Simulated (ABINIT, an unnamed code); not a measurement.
## How NaCdCl3 (model structure) absorbs and reflects light

Wanted: where NaCdCl3 (model structure) starts to absorb, how strongly, and its refractive index. The cell was made here by substitution or stacking, whether or not such a phase is known. It was built so: All F replaced by Cl and Mg replaced by Cd in the Pm-3m structure of NaMgF3. The cell is first relaxed with the unnamed code.

Program: ABINIT 10.8.3. Level of theory: DFT, PBE, plane waves with norm-conserving potentials (PseudoDojo), scalar-relativistic, independent-particle linear optical response without local fields. Results are calculated unless marked as measured.

## Step 1: The starting structure

The structure is cubic, space group Pm-3m (No. 221). Conventional cell: a = 4.977 Å, b = 4.977 Å, c = 4.977 Å, α = 90.00°, β = 90.00°, γ = 90.00°. Cd has 6 Cl at 2.49 Å nearest. Cl has 2 Cd at 2.49 Å and 4 Na at 3.52 Å nearest. Nearest to Na lie 12 Cl at 3.52 Å. All F replaced by Cl and Mg replaced by Cd in the Pm-3m structure of NaMgF3. Farther neighbours and most contacts between anions are not listed.

Coordinates:

```cif
data_structure
_symmetry_space_group_name_H-M 'Pm-3m'
_symmetry_Int_Tables_number 221
_cell_length_a 4.9774
_cell_length_b 4.9774
_cell_length_c 4.9774
_cell_angle_alpha 90.000
_cell_angle_beta 90.000
_cell_angle_gamma 90.000
_cell_volume 123.31
loop_
_atom_site_label
_atom_site_type_symbol
_atom_site_symmetry_multiplicity
_atom_site_Wyckoff_symbol
_atom_site_fract_x
_atom_site_fract_y
_atom_site_fract_z
_atom_site_occupancy
Cd1 Cd 1 b 0.50000 0.50000 0.50000 1
Cl1 Cl 3 c 0.00000 0.50000 0.50000 1
Na1 Na 1 a 0.00000 0.00000 0.00000 1
```

## Step 2: Relaxation

Spectra hang on bond lengths, so the cell is first brought to its minimum.

This step: DFT, PBE, plane-wave PAW, default files, scalar-relativistic, relaxation (unnamed code).

File input.yaml:

```yaml
crystal:
  lattice:
    - [4.97739591, 0.0, 0.0]
    - [0.0, 4.97739591, 0.0]
    - [0.0, 0.0, 4.97739591]
  atoms:
    - { symbol: Cd, position: [0.5, 0.5, 0.5] }
    - { symbol: Cl, position: [0.0, 0.5, 0.5] }
    - { symbol: Cl, position: [0.5, 0.0, 0.5] }
    - { symbol: Cl, position: [0.5, 0.5, 0.0] }
    - { symbol: Na, position: [0.0, 0.0, 0.0] }
kpoints:
  mp_grid: { grid: [5, 5, 5] }
scf:
  occupations: { method: fermi_dirac, width: 0.05 }
hamiltonian:
  xc: pbe
output:
  forces: true
  stress: true
relax:
  f_tol: 0.02
  max_steps: 50
  cell: {}
```

Launch:

```bash
$ dft run input.yaml --threads 4 --pin off --max-ram 8192MiB --backend cpu --events-out ev --progress --plain --runs-dir out
```

Numbers of over 12 decimals in the logs are rounded to 6 here.

Log:

```text
Engine: dft, aarch64-unknown-linux-gnu
Pseudopotentials: kind: paw
Pseudopotential: Cd, paw, valence charge 20, recommended cutoff 420 eV (normal), Cd.paw
Pseudopotential: Cl, paw, valence charge 7, recommended cutoff 420 eV (normal), Cl.paw
Pseudopotential: Na, paw, valence charge 9, recommended cutoff 420 eV (normal), Na.paw
Functional definition: PBE
  parameter kappa = 0.804
  parameter beta = 0.066725
  exchange = pbe_x(kappa = kappa, mu = beta*pi^2/3)
  correlation = pbe_c(beta = beta)
Crystal: 5 atoms, lattice volume = 123.312 Å³
Basis set: ecut = 420 eV, 2469 PW (Γ), exchange–correlation on 72×72×72 points (8 copies of the dense FFT grid, shifted against one another)
Bands: 30, of which v1, the nominal top of the filled ones, is band 25 counted from 1 (24 counted from 0)
Symmetry: 48 space group operations
Space group: Pm-3m (ITA 221), of the structure as read, at distance tolerance 5.0e-5 Å
k-points: 10 of 125
Non-local potential: Cd, projectors of the file, l = 0: 3, l = 1: 2, l = 2: 2, l = 3: 1
Non-local potential: Cl, projectors of the file, l = 0: 2, l = 1: 2, l = 2: 2
Non-local potential: Na, projectors of the file, l = 0: 3, l = 1: 2, l = 2: 1
PAW form: soft (Blöchl's): semilocal exchange-correlation on the pseudo side does not see the compensation charge
PAW one-centre angular grid: Cd, 590 points (default); XC on 64 Gauss nodes
PAW one-centre angular grid: Cl, 110 points (default); XC on 64 Gauss nodes
PAW one-centre angular grid: Na, 110 points (default); XC on 64 Gauss nodes
Initial density: superposition of atomic densities (neutral atoms: chi_scale 0, normalization atom), corrected by the library's trained network
Initial wavefunctions: pseudopotential atomic-orbital guess
Functional: x = pbe(κ = 0.804, μ = 0.219515), c = pbe(β = 0.066725)
SCF iter   1: F=—  HF=-12985.195956 eV  |F-HF|=—  |Δ(HF+E_count)|=         —  Δρ=4.01e-4  dr2=2.89e-4  ethr=1.77e-3  ⟨swp⟩=6.4  Hψ=1291  notcnv=0
preconditioner: auto → Resta (q_TF=auto, 2.347 Å⁻¹)  ε∞=3.0  [insulator: Δε(μ)=2.321 eV  Ē_g=14.826 eV  σ=0.050 eV  W_gap=1.00  n_scr=26 (ndim 8)  ℏωp=21.1 eV  f_vac=0.178  D(μ)=0.00/eV (n_scr^D=0)  ε∞_Penn≈3.0]
SCF iter   2: F=—  HF=-12985.197377 eV  |F-HF|=—  |Δ(HF+E_count)|=   1.42e-3  Δρ=2.06e-4  dr2=8.09e-5  ethr=5.79e-7  ⟨swp⟩=3.0  Hψ=688  notcnv=0
SCF iter   3: F=—  HF=-12985.197485 eV  |F-HF|=—  |Δ(HF+E_count)|=   1.08e-4  Δρ=9.25e-5  dr2=1.78e-5  ethr=1.62e-7  ⟨swp⟩=2.0  Hψ=427  notcnv=0  defer=1
SCF iter   4: F=—  HF=-12985.197488 eV  |F-HF|=—  |Δ(HF+E_count)|=   2.63e-6  Δρ=3.85e-5  dr2=3.25e-6  ethr=3.55e-8  ⟨swp⟩=2.1  Hψ=396  notcnv=0  defer=2
SCF iter   5: F=—  HF=-12985.197487 eV  |F-HF|=—  |Δ(HF+E_count)|=   2.95e-7  Δρ=2.33e-5  dr2=6.14e-7  ethr=6.51e-9  ⟨swp⟩=2.3  Hψ=431  notcnv=0  defer=2
SCF iter   6: F=-12985.197487 eV  HF=-12985.197487 eV  |F-HF|=7.02e-10  |Δ(HF+E_count)|=   1.08e-7  Δρ=5.38e-6  dr2=4.03e-8  ethr=2.00e-10  ⟨swp⟩=3.3  Hψ=1158  notcnv=0
SCF 1 converged in 6 iterations: F = -12985.197487 eV  dr2 = 4.03e-8
  greatest PAW one-centre occupation: 1.000 electrons in one spin orbital (limit 2), on the Cd atom at site 0 (counted from 0), in its partial waves of l = 0
relax step   1: F+E_penalty+E_count = -12985.19748730 eV  Δ(F+E_penalty+E_count) = +0.000e0 eV  max|allowed force component| = 1.612e-28 eV/Å  Δτ_max = 0.0000 Å  P = +6.153 GPa  Ω = 123.312 Å³  (6 SCF iters, dr2 threshold 1.00e-7 eV, accepted)
Crystal: 5 atoms, lattice volume = 136.780 Å³
Basis set: ecut = 420 eV, 2721 PW (Γ), exchange–correlation on 72×72×72 points (8 copies of the dense FFT grid, shifted against one another)
Initial density: handed on by an earlier stage of this run
Initial wavefunctions: those handed on with the density
iter 1 solved again at ethr=9.15e-5 eV; its pass at ethr=3.10e-3 eV (dr2=4.57e-2 eV) is discarded
SCF iter   1: F=—  HF=-12985.508780 eV  |F-HF|=—  |Δ(HF+E_count)|=         —  Δρ=4.17e-3  dr2=4.13e-2  ethr=9.15e-5  ⟨swp⟩=1.0  Hψ=1510  notcnv=0
preconditioner: auto → Resta (q_TF=auto, 2.307 Å⁻¹)  ε∞=3.0  [insulator: Δε(μ)=2.173 eV  Ē_g=14.362 eV  σ=0.050 eV  W_gap=1.00  n_scr=26 (ndim 8)  ℏωp=20.1 eV  f_vac=0.214  D(μ)=0.00/eV (n_scr^D=0)  ε∞_Penn≈3.0]
SCF iter   2: F=—  HF=-12985.493618 eV  |F-HF|=—  |Δ(HF+E_count)|=   1.52e-2  Δρ=2.15e-3  dr2=7.85e-3  ethr=8.25e-5  ⟨swp⟩=2.0  Hψ=490  notcnv=0
SCF iter   3: F=—  HF=-12985.490530 eV  |F-HF|=—  |Δ(HF+E_count)|=   3.09e-3  Δρ=7.68e-4  dr2=1.48e-3  ethr=1.57e-5  ⟨swp⟩=1.0  Hψ=380  notcnv=0
SCF iter   4: F=—  HF=-12985.490010 eV  |F-HF|=—  |Δ(HF+E_count)|=   5.20e-4  Δρ=1.92e-4  dr2=7.57e-5  ethr=2.97e-6  ⟨swp⟩=2.5  Hψ=493  notcnv=0  defer=2
SCF iter   5: F=—  HF=-12985.490169 eV  |F-HF|=—  |Δ(HF+E_count)|=   1.59e-4  Δρ=8.33e-5  dr2=6.62e-6  ethr=1.51e-7  ⟨swp⟩=2.0  Hψ=462  notcnv=0
SCF iter   6: F=-12985.490171 eV  HF=-12985.490171 eV  |F-HF|=1.23e-7  |Δ(HF+E_count)|=   2.03e-6  Δρ=1.74e-5  dr2=3.01e-7  ethr=1.00e-9  ⟨swp⟩=3.3  Hψ=1178  notcnv=0
SCF 2 converged in 6 iterations: F = -12985.490171 eV  dr2 = 3.01e-7
relax step   2: F+E_penalty+E_count = -12985.49017122 eV  Δ(F+E_penalty+E_count) = -2.927e-1 eV  max|allowed force component| = 6.474e-29 eV/Å  Δτ_max = 0.0000 Å  P = +1.294 GPa  Ω = 136.780 Å³  energy of the carried Pulay correction = -1.578e-3 eV  (6 SCF iters, dr2 threshold 5.00e-7 eV, accepted)
Crystal: 5 atoms, lattice volume = 140.876 Å³
Basis set: ecut = 420 eV, 2777 PW (Γ), exchange–correlation on 72×72×72 points (8 copies of the dense FFT grid, shifted against one another)
iter 1 solved again at ethr=7.99e-6 eV; its pass at ethr=3.10e-3 eV (dr2=3.99e-3 eV) is discarded
SCF iter   1: F=—  HF=-12985.510870 eV  |F-HF|=—  |Δ(HF+E_count)|=         —  Δρ=1.21e-3  dr2=3.61e-3  ethr=7.99e-6  ⟨swp⟩=1.1  Hψ=1462  notcnv=0
preconditioner: auto → Resta (q_TF=auto, 2.296 Å⁻¹)  ε∞=3.5  [insulator: Δε(μ)=2.059 eV  Ē_g=11.622 eV  σ=0.050 eV  W_gap=1.00  n_scr=26 (ndim 8)  ℏωp=18.2 eV  f_vac=0.220  D(μ)=0.00/eV (n_scr^D=0)  ε∞_Penn≈3.5]
SCF iter   2: F=—  HF=-12985.509578 eV  |F-HF|=—  |Δ(HF+E_count)|=   1.29e-3  Δρ=5.99e-4  dr2=6.90e-4  ethr=7.21e-6  ⟨swp⟩=2.6  Hψ=495  notcnv=0
SCF iter   3: F=—  HF=-12985.509304 eV  |F-HF|=—  |Δ(HF+E_count)|=   2.74e-4  Δρ=2.26e-4  dr2=1.28e-4  ethr=1.38e-6  ⟨swp⟩=2.0  Hψ=486  notcnv=0
SCF iter   4: F=—  HF=-12985.509401 eV  |F-HF|=—  |Δ(HF+E_count)|=   9.69e-5  Δρ=5.28e-5  dr2=6.47e-6  ethr=2.56e-7  ⟨swp⟩=2.7  Hψ=511  notcnv=0
SCF iter   5: F=—  HF=-12985.509402 eV  |F-HF|=—  |Δ(HF+E_count)|=   1.07e-6  Δρ=2.43e-5  dr2=7.25e-7  ethr=1.29e-8  ⟨swp⟩=2.0  Hψ=465  notcnv=0
SCF iter   6: F=-12985.509403 eV  HF=-12985.509403 eV  |F-HF|=3.05e-8  |Δ(HF+E_count)|=   2.42e-7  Δρ=3.94e-6  dr2=1.61e-8  ethr=1.00e-9  ⟨swp⟩=4.0  Hψ=933  notcnv=0
SCF 3 converged in 6 iterations: F = -12985.509403 eV  dr2 = 1.61e-8
relax step   3: F+E_penalty+E_count = -12985.50940269 eV  Δ(F+E_penalty+E_count) = -1.923e-2 eV  max|allowed force component| = 3.939e-29 eV/Å  Δτ_max = 0.0000 Å  P = +0.272 GPa  Ω = 140.876 Å³  energy of the carried Pulay correction = -2.026e-3 eV  (6 SCF iters, dr2 threshold 5.00e-7 eV, accepted)
[...]
relax step   4: F+E_penalty+E_count = -12985.51030058 eV  Δ(F+E_penalty+E_count) = -8.979e-4 eV  max|allowed force component| = 2.624e-29 eV/Å  Δτ_max = 0.0000 Å  P = +0.018 GPa  Ω = 142.009 Å³  energy of the carried Pulay correction = -2.148e-3 eV  (5 SCF iters, dr2 threshold 1.85e-7 eV, accepted)
Initial wavefunctions: pseudopotential atomic-orbital guess (no wavefunctions were taken with the density)
iter 1 solved again at ethr=3.66e-7 eV; its pass at ethr=3.10e-3 eV (dr2=1.83e-4 eV) is discarded
SCF iter   1: F=—  HF=-12985.505796 eV  |F-HF|=—  |Δ(HF+E_count)|=         —  Δρ=3.42e-4  dr2=1.02e-5  ethr=3.66e-7  ⟨swp⟩=3.2  Hψ=2033  notcnv=0
preconditioner: auto → Resta (q_TF=auto, 2.293 Å⁻¹)  ε∞=3.5  [insulator: Δε(μ)=2.013 eV  Ē_g=11.600 eV  σ=0.050 eV  W_gap=1.00  n_scr=26 (ndim 8)  ℏωp=18.2 eV  f_vac=0.220  D(μ)=0.00/eV (n_scr^D=0)  ε∞_Penn≈3.5]
SCF iter   2: F=—  HF=-12985.510337 eV  |F-HF|=—  |Δ(HF+E_count)|=   4.54e-3  Δρ=1.69e-4  dr2=2.44e-6  ethr=2.04e-8  ⟨swp⟩=2.0  Hψ=551  notcnv=0
SCF iter   3: F=—  HF=-12985.511966 eV  |F-HF|=—  |Δ(HF+E_count)|=   1.63e-3  Δρ=3.90e-5  dr2=1.47e-7  ethr=4.89e-9  ⟨swp⟩=2.0  Hψ=510  notcnv=0
SCF iter   4: F=—  HF=-12985.512053 eV  |F-HF|=—  |Δ(HF+E_count)|=   8.65e-5  Δρ=2.29e-6  dr2=6.65e-9  ethr=2.95e-10  ⟨swp⟩=2.0  Hψ=540  notcnv=0
SCF iter   5: F=—  HF=-12985.512053 eV  |F-HF|=—  |Δ(HF+E_count)|=   1.63e-8  Δρ=7.91e-7  dr2=1.38e-9  ethr=1.33e-11  ⟨swp⟩=2.0  Hψ=500  notcnv=0
SCF iter   6: F=—  HF=-12985.512053 eV  |F-HF|=—  |Δ(HF+E_count)|=   3.85e-9  Δρ=2.66e-7  dr2=2.11e-10  ethr=2.76e-12  ⟨swp⟩=2.1  Hψ=496  notcnv=0
SCF iter   7: F=-12985.512053 eV  HF=-12985.512053 eV  |F-HF|=2.55e-11  |Δ(HF+E_count)|=  1.42e-10  Δρ=9.75e-8  dr2=1.86e-11  ethr=1.00e-12  ⟨swp⟩=4.0  Hψ=973  notcnv=0
SCF 5 converged in 7 iterations: F = -12985.512053 eV  dr2 = 1.86e-11
relax step   5: F+E_penalty+E_count = -12985.51205271 eV  Δ(F+E_penalty+E_count) = -1.752e-3 eV  max|allowed force component| = 3.265e-29 eV/Å  Δτ_max = 0.0000 Å  P = +0.016 GPa  Ω = 142.009 Å³  stress off target by 1.64e-2 GPa  SCF on the basis re-selected at this cell (its energy is not comparable with the rows above)  (7 SCF iters)
basis re-selected at this cell: Δ(F+E_penalty+E_count) = -1.752e-3 eV, ΔP = -0.001 GPa vs the last step (what re-selecting the basis moved, of the pressure what is left beyond the Pulay correction that the steps carried, after the strain that the cell walked since its last selection, with what the two solves' SCF thresholds leave and, on support functions, any second-order correction that the steps lacked; it is no m [...]
SCF converged after 7 iterations
Free energy (F): -12985.512053 eV
Harris-Foulkes:  -12985.512053 eV  (|F-HF|=2.55e-11)
Internal energy: -12985.512053 eV  (E = F + TS)
E sigma→0 (E₀):  -12985.512053 eV
Fermi energy:    2.962596 eV
--- Per-component energies (eV) ---
  E_band       = -880.687316
  E_kinetic    = 1108.059158
  E_local      = -6901.889327  (includes V_loc(G=0)·N_el)
  E_nonlocal   = 235.681737
  E_hartree    = 2943.974072
  E_xc         = -536.268529
  E_vxc        = -636.656825  (∫ρ·V_xc dr)
  E_paw        = -6326.310386  (= ΣΔE_a)
  E_vpaw       = -573.830567  (= ΣTr[D̂ρ^β])
  E_aug_tail   = 0.000259  (compensation charges beyond the density's cutoff)
  E_ewald      = -3508.759035
  E_smearing   = -0.000000  (= −TS)
  E_closure    = 0.000000  (closes the sum)
  Σ components = -12985.512053   (vs F -12985.512053, Δ=0.00e0)
--- Forces (eV/Å), atoms counted from 1 ---
  atom   1  Cd     0.00000000     0.00000000     0.00000000
  atom   2  Cl     0.00000000     0.00000000     0.00000000
  atom   3  Cl     0.00000000     0.00000000     0.00000000
  atom   4  Cl     0.00000000     0.00000000    -0.00000000
  atom   5  Na     0.00000000     0.00000000     0.00000000
  max |Σ_I F_I| component: 4.71e-29 eV/Å
--- Stress (GPa, compression-positive) ---
        0.016446      -0.000000       0.000000
       -0.000000       0.016446       0.000000
        0.000000       0.000000       0.016446
  P = ⅓ Tr σ = 0.0164 GPa (0.164 kbar)
--- Relaxed structure (4 steps of the walk, 4 accepted, 1 SCFs on fresh bases) ---
  F+E_penalty+E_count = -12985.51205271 eV   max|allowed force component| = 3.265e-29 eV/Å   (the final SCF, on the basis selected at the relaxed cell)
  cell:  # Å, volume = 142.0094 Å³
    - [5.217218, 0, 0]
    - [0, 5.217218, 0]
    - [0.0, 0, 5.217218]
  atoms:
    - { symbol: Cd, position: [0.5, 0.5, 0.5] }
    - { symbol: Cl, position: [0, 0.5, 0.5] }
    - { symbol: Cl, position: [0.5, 0, 0.5] }
    - { symbol: Cl, position: [0.5, 0.5, 0] }
    - { symbol: Na, position: [0, 0, 0] }
```

It took 2.6 s on 4 threads of Arm Neoverse V2, shared host; peak memory 0.43 GiB; 9.2 s of CPU time.

The steps of the relaxation:

| step | energy less that of the first step (eV) | largest force component (eV/Å) | pressure (GPa) | volume (Å³) |
| --- | --- | --- | --- | --- |
| 1 | 0.0000 | 0.0000 | 6.15 | 123.31 |
| 2 | -0.2927 | 0.0000 | 1.29 | 136.78 |
| 3 | -0.3119 | 0.0000 | 0.27 | 140.88 |
| 4 | -0.3128 | 0.0000 | 0.02 | 142.01 |
| 5* | -0.3146 | 0.0000 | 0.02 | 142.01 |

Relaxation steps marked * repeat the geometry before them on a plane-wave basis chosen anew for their cell, so energy and pressure can jump there.

The run keeps the 48 symmetry operations that it works with, so distortions that break them were not tested.

```
conventional cell, symmetrised  before  after   change
                         a (Å)   4.977  5.217   +4.8 %
                         b (Å)   4.977  5.217   +4.8 %
                         c (Å)   4.977  5.217   +4.8 %
              volume (Å³/atom)   24.66  28.40  +15.2 %
```

The relaxation ends with a pressure of 0.02 GPa.

(Continued in part 2 of 2.)

[Logs are printed without paths, hosts, clocks, repeated set-up lines and the standing remarks that a program may print on its own settings, such as how far it seeks lower states.]

[Hosts, paths, dates, database ids (printed as entryN), source tags and the programs' standing remarks are cut or masked in the printed files.]
